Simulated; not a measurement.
# LiF (Fm-3m): Cu_Li, q = 0, part 2 of 2

How does the lattice of LiF (Fm-3m) respond to Cu_Li at charge 0, and which states lie at the filling edge? The model is a cell of 54 host atoms with 1 Li taken out and 1 Cu put in.

Plane-wave PAW DFT, PBEsol; relaxation and single points of a defect supercell.

So far: Starting point; Relaxing the atoms, PBEsol.

## Step 3: Single point on the relaxed structure

Level of this step: plane-wave PAW DFT, PBEsol; single point of a neutral defect supercell on the structure relaxed with PBEsol; PAW set soft_1.

The relaxed structure is kept and the sampling changed to a 2×2×2 shifted mesh. This run also reports how far each state near the gap is spread.

The sampling is now a 2×2×2 shifted mesh.

Input file q0.point/input.yaml:

```yaml
crystal:
  checkpoint: "../q0.relax.run"
  host: checkpoint
basis:
  ecutwfc: 420
  xc_grid: 2
hamiltonian:
  xc: pbesol
  pseudopotentials: { kind: paw, paw: { folder: soft_1 }, xc_functional: pbe }
kpoints:
  mp_grid: { grid: [2, 2, 2], shift: [0.5, 0.5, 0.5] }
scf:
  occupations: { method: fermi_dirac, width: 0.01 }
  max_iter: 100
output:
  forces: true
  eigenvalues: true
  charged_corrections:
    epsilon: 2.09
    static_epsilon: 9.46
    defect_position: [0.666667, 0.666667, 0.333333]
  eigenstates: { localisation: true }
  populations: true
  band_densities: [{ bands: [v1, v1] }, { bands: [c1, c1] }]
  write_density: true
  write_potential: true
  volumetric_format: npy
checkpoint:
  read: "../q0.relax.run"
  write: "../q0.point.run"
  compress: false
  write_wavefunctions: false
  write_every: 100000
```

Command:

```
$ dft run input.yaml --threads 4 --pin off --max-ram 7536MiB --backend cpu --events-out ev --progress --plain --runs-dir out
```

Numbers of over 12 decimals in the logs are rounded to 6 here.

What it wrote:

```text
[...]
crystal.checkpoint: the structure is that of <dir>, a `relax` run, at its step 4: its result, under pbesol at a charge of 0 e; 54 atoms read, 0 with a starting moment; crystal.structure_sha256 for this input is
[...]
Crystal: 54 atoms, lattice volume = 434.138 Å³
Basis set: ecut = 420 eV, 8441 PW (Γ), exchange–correlation on 120×120×120 points (8 copies of the dense FFT grid, shifted against one another)
Bands: 197, of which v1, the nominal top of the filled ones, is band 143 counted from 1 (142 counted from 0)
Symmetry: 1 space group operations
[...]
k-points: 4 of 8 (time reversal used)
[...]
SCF iter   6: F=-33557.834595 eV  HF=-33557.834595 eV  |F-HF|=8.37e-9  |Δ(HF+E_count)|=   4.27e-7  Δρ=3.40e-6  dr2=2.94e-8  ethr=3.50e-11  ⟨swp⟩=14.5  Hψ=5093  notcnv=0
SCF 1 converged in 6 iterations: F = -33557.834595 eV  dr2 = 2.94e-8
[...]
SCF converged after 6 iterations
Free energy (F): -33557.834595 eV
[...]
Internal energy: -33557.834595 eV  (E = F + TS)
E sigma→0 (E₀):  -33557.834595 eV
Fermi energy:    7.966093 eV
[...]
--- Forces (eV/Å), atoms counted from 1 ---
  atom   1  Li     0.00011304     0.00249682     0.01031324
  atom   2  F     -0.00118868    -0.00746754    -0.00323684
  [... 12 atoms left out ...]
  atom  15  Li     0.00132404    -0.00803858    -0.00441655
  [... 12 atoms left out ...]
  atom  28  F      0.01174079    -0.00057327    -0.01200509
  [... 3 atoms left out ...]
  atom  32  F      0.00672966    -0.00389926     0.01112377
  [... 1 atom left out ...]
  atom  34  F      0.00762895    -0.00830518    -0.00188538
  [... 4 atoms left out ...]
  atom  39  Li    -0.01299224    -0.00038575    -0.01024058
  [... 4 atoms left out ...]
  atom  44  F     -0.00593845    -0.00551542     0.00854464
  [... 1 atom left out ...]
  atom  46  F      0.00014982     0.01267616     0.00113425
  [... 3 atoms left out ...]
  atom  50  F     -0.00049113    -0.01071087     0.00778990
  atom  51  Cu    -0.00467942     0.00943309    -0.00924467
  [... 1 atom left out ...]
  atom  53  Li    -0.00416646    -0.00699988     0.00106962
  [... 1 atom left out ...]
  max |Σ_I F_I| component: 8.82e-6 eV/Å
--- Band table (eV) ---
[...]
[... further k-points left out ...]
--- Löwdin populations: 54 sites ---
  site symbol       q [e]
     0     Li      2.2211
     1      F      7.7203
  [... 12 atoms left out ...]
    14     Li      2.2251
  [... 12 atoms left out ...]
    27      F      7.6961
  [... 3 atoms left out ...]
    31      F      7.6955
  [... 1 atom left out ...]
    33      F      7.6956
  [... 4 atoms left out ...]
    38     Li      2.2251
  [... 4 atoms left out ...]
    43      F      7.6959
  [... 1 atom left out ...]
    45      F      7.6961
  [... 3 atoms left out ...]
    49      F      7.6955
    50     Cu     18.2938
  [... 1 atom left out ...]
    52     Li      2.2251
  [... 1 atom left out ...]
  spilling = 0.005671 (of n_electrons = 286.000000)
--- Band densities, each state counted as filled ---
  window                                       electrons  max residual (eV)  cut levels
  bands: [v1, v1]                               2.000000            5.3e-10           0
  bands: [c1, c1]                               2.000000             2.6e-4           0
```

It took 33 s on 4 threads of Arm Neoverse V1, shared host; peak memory 1.8 GiB; 2 min of CPU time.

Under PBEsol at a 2×2×2 shifted mesh the largest force component on this structure is 0.01 eV/Å.

From eigenstates.tsv, first k-point; energies on the run's zero. The participation number counts the atoms that a state is spread over, of 54; bands count from 0.

| spin | band | energy (eV) | occupation | participation | largest share on | share |
| --- | --- | --- | --- | --- | --- | --- |
| both | 137 | 1.324 | 2.00 | 27.8 | F14 | 0.04 |
| both | 138 | 5.749 | 2.00 | 1.2 | Cu51 | 0.92 |
| both | 139 | 5.749 | 2.00 | 1.2 | Cu51 | 0.92 |
| both | 140 | 5.750 | 2.00 | 1.2 | Cu51 | 0.92 |
| both | 141 | 6.518 | 2.00 | 1.3 | Cu51 | 0.89 |
| both | 142 | 6.520 | 2.00 | 1.3 | Cu51 | 0.88 |
| both | 143 | 9.395 | 0.00 | 10.3 | Cu51 | 0.27 |
| both | 144 | 11.154 | 0.00 | 46.3 | F6 | 0.05 |
| both | 145 | 11.752 | 0.00 | 45.4 | Cu51 | 0.05 |
| both | 146 | 12.002 | 0.00 | 32.7 | Cu51 | 0.08 |
| both | 147 | 12.004 | 0.00 | 32.8 | Cu51 | 0.08 |

Under PBEsol at the first k-point of a 2×2×2 shifted mesh, the highest filled state is spread over 1 of 54 atoms, and the lowest empty one, 2.88 eV above it, is spread over 10 of 54 atoms.

Löwdin populations of the atoms near the centre, and their excess over far atoms of the same element, which can also hold differences between inequivalent host sites (the log counts sites from 0):

| atom | distance from the centre (Å) | electrons | excess |
| --- | --- | --- | --- |
| Cu51 | 0.01 | 18.294 | - |
| F34 | 2.12 | 7.696 | -0.025 |
| F50 | 2.13 | 7.695 | -0.025 |
| F46 | 2.13 | 7.696 | -0.024 |
| F28 | 2.13 | 7.696 | -0.024 |
| F32 | 2.13 | 7.696 | -0.025 |
| F44 | 2.14 | 7.696 | -0.024 |
| Li53 | 2.85 | 2.225 | 0.004 |

Smooth density of the highest filled band in the ac plane at fractional y = 0.667, through the centre, with atoms of Li and Cu within 0.45 Å of it.

Values in Å⁻³, 13 rows by 16 columns, each cell a mean:
```
0.0 0.0 0.0 0.0 0.0 0.0 0.0 0.0 0.0 0.0 0.0 0.0 0.0 0.0 0.0 0.0
0.0 0.0 0.0 0.0 0.0 0.0 0.0 0.0 0.0 0.0 0.0 0.0 0.0 0.0 0.0 0.0
0.0 0.0 0.0 0.0 0.0 0.0 0.0 0.0 0.0 0.0 0.0 0.0 0.0 0.0 0.0 0.0
0.0 0.0 0.0 0.0 0.0 0.0 0.0 0.0 0.0 0.0 0.0 0.0 0.0 0.0 0.0 0.0
0.0 0.0 0.0 0.0 0.0 0.0 0.0 0.0 0.0 0.0 0.0 0.0 0.0 0.0 0.0 0.0
0.0 0.0 0.0 0.0 0.0 0.0 0.0 0.0 0.0 0.0 0.0 0.0 0.0 0.0 0.0 0.0
0.0 0.0 0.0 0.0 0.0 0.0 0.0 0.0 0.0 0.0 0.0 0.0 0.0 0.0 0.0 0.0
0.0 0.0 0.0 0.0 0.0 0.0 0.0 0.0 0.0 0.2 0.6 0.1 0.0 0.0 0.0 0.0
0.0 0.0 0.0 0.0 0.0 0.0 0.0 0.0 0.0 0.2 3.5 2.1 0.1 0.0 0.0 0.0
0.0 0.0 0.0 0.0 0.0 0.0 0.0 0.0 0.0 0.0 0.3 0.7 0.1 0.0 0.0 0.0
0.0 0.0 0.0 0.0 0.0 0.0 0.0 0.0 0.0 0.0 0.0 0.0 0.0 0.0 0.0 0.0
0.0 0.0 0.0 0.0 0.0 0.0 0.0 0.0 0.0 0.0 0.0 0.0 0.0 0.0 0.0 0.0
0.0 0.0 0.0 0.0 0.0 0.0 0.0 0.0 0.0 0.0 0.0 0.0 0.0 0.0 0.0 0.0
```
Columns run along a (8.5 Å), rows up along c (8.5 Å). Atoms in or near the plane, at fractional coordinates: Li at (0.00, 0.00), Li at (0.00, 0.33), Li at (0.00, 0.67), Li at (0.33, 0.00), Li at (0.33, 0.33), Li at (0.33, 0.67), Li at (0.67, 0.00), Cu at (0.67, 0.33), Li at (0.67, 0.67).

Smooth density of the lowest empty band in the ac plane at fractional y = 0.667, through the centre, with atoms of Li and Cu within 0.45 Å of it.

Ten steps, logarithmic in the rise over the least value, from '0' (0.00 Å⁻³) to '9' (0.39 Å⁻³), each cell a mean:
```
210000000000000120011100
000000000000000000000000
000000000000000000000000
000000000000000000000000
000000000000000000000000
000000000000000000000000
000000010001000110000000
000000011011110120000000
000000001122222110000000
000000001223333221100000
000000011233444432210000
000000011234555543321000
000000011234566665422100
000000001234665566532210
000000001234664665653210
210000021134565996664321
110000011123466797565431
000000000012356654565432
100000000012235666665432
100000000001223456655432
110000000000122344444332
100000000000011233333322
000000000000000122222221
100000000000000111122111
```
Columns run along a (8.5 Å), rows up along c (8.5 Å). Atoms in or near the plane, at fractional coordinates: Li at (0.00, 0.00), Li at (0.00, 0.33), Li at (0.00, 0.67), Li at (0.33, 0.00), Li at (0.33, 0.33), Li at (0.33, 0.67), Li at (0.67, 0.00), Cu at (0.67, 0.33), Li at (0.67, 0.67).

Valence density in the ac plane at fractional y = 0.667, through the centre, with atoms of Li and Cu within 0.45 Å of it. It is the smooth field of the valence electrons, not physical close to the nuclei.

Ten steps, logarithmic in the rise over the least value, from '0' (0 e/Å³) to '9' (49 e/Å³), each cell a mean:
```
540000035300000353000003
110000001100000011000000
000000000000000000000000
000000000000000000000000
000000000000000000000000
000000000000000000000000
300000143000001430000013
530000155200001553000015
530000035300000353000003
110000001100000011000000
000000000000000000000000
000000000000000000000000
000000000000001000000000
000000000000013320000000
300000132000015763000013
530000255200015997200015
530000035300002797300003
110000001100000355300000
000000000000000012100000
000000000000000000000000
000000000000000000000000
000000000000000000000000
200000133000001320000013
530000155300001553000015
```
Columns run along a (8.5 Å), rows up along c (8.5 Å). Atoms in or near the plane, at fractional coordinates: Li at (0.00, 0.00), Li at (0.00, 0.33), Li at (0.00, 0.67), Li at (0.33, 0.00), Li at (0.33, 0.33), Li at (0.33, 0.67), Li at (0.67, 0.00), Cu at (0.67, 0.33), Li at (0.67, 0.67).

From the caveats of place-levels on the PBEsol run of this state at a 2×2×2 shifted mesh, each cut to its opening words:

- charge 0: its alignment with the host at atomic sites is doubtful: the cell is too small to show whether the defect's potential has decayed: take a larger one

## Step 4: Results

- charge: 0
- total moment: none, the run has no spin polarisation
- energy gained in the first finished relaxation of this state as set up: 0.84 eV, from the randomly displaced start
- largest displacement from the ideal sites: 0.13 Å
- neighbours of Cu51: F 2.12, F 2.13, F 2.13, F 2.13, F 2.13, F 2.13 Å
- move of Cu51 off its site: 0.01 Å
- highest filled state at the first k-point: spread over 1 of 54 atoms
- lowest empty state at the first k-point: 2.88 eV above it, spread over 10 of 54 atoms

In words: At charge 0 the cell relaxes by 0.84 eV from its start (a figure that depends in part on that start) in its first finished relaxation; after the last one (PBEsol) atoms stand up to 0.13 Å from the ideal sites; at the first k-point the highest filled state is spread over 1 of 54 atoms and the lowest empty one lies 2.88 eV above it. place-levels (PBEsol) holds charge 0 at 0 μB, and puts (+1/0) at 3.40 eV above the valence top, with a gap of 9.06 eV. The energy fell by 0.845 eV from the randomly displaced start; against the sites as typed, F32 ends farthest off, by 0.13 Å, once the mean shift is taken out. What this leaves open: the images are only 8.5 Å apart; PBEsol makes the gap too small and tends to spread out bound carriers.

[Logs are printed without paths, hosts, clocks, repeated set-up lines and the standing remarks that a program may print on its own settings, such as how far it seeks lower states.]

[Hosts, paths, dates, database ids (printed as entryN), source tags and the programs' standing remarks are cut or masked in the printed files.]

[A defect's name tells the site on which it was built; relaxed atoms can leave that site.]

[For some hosts the program warned that the k-mesh of the response run may be too coarse for force constants and the static dielectric constant; such warnings are not shown here.]
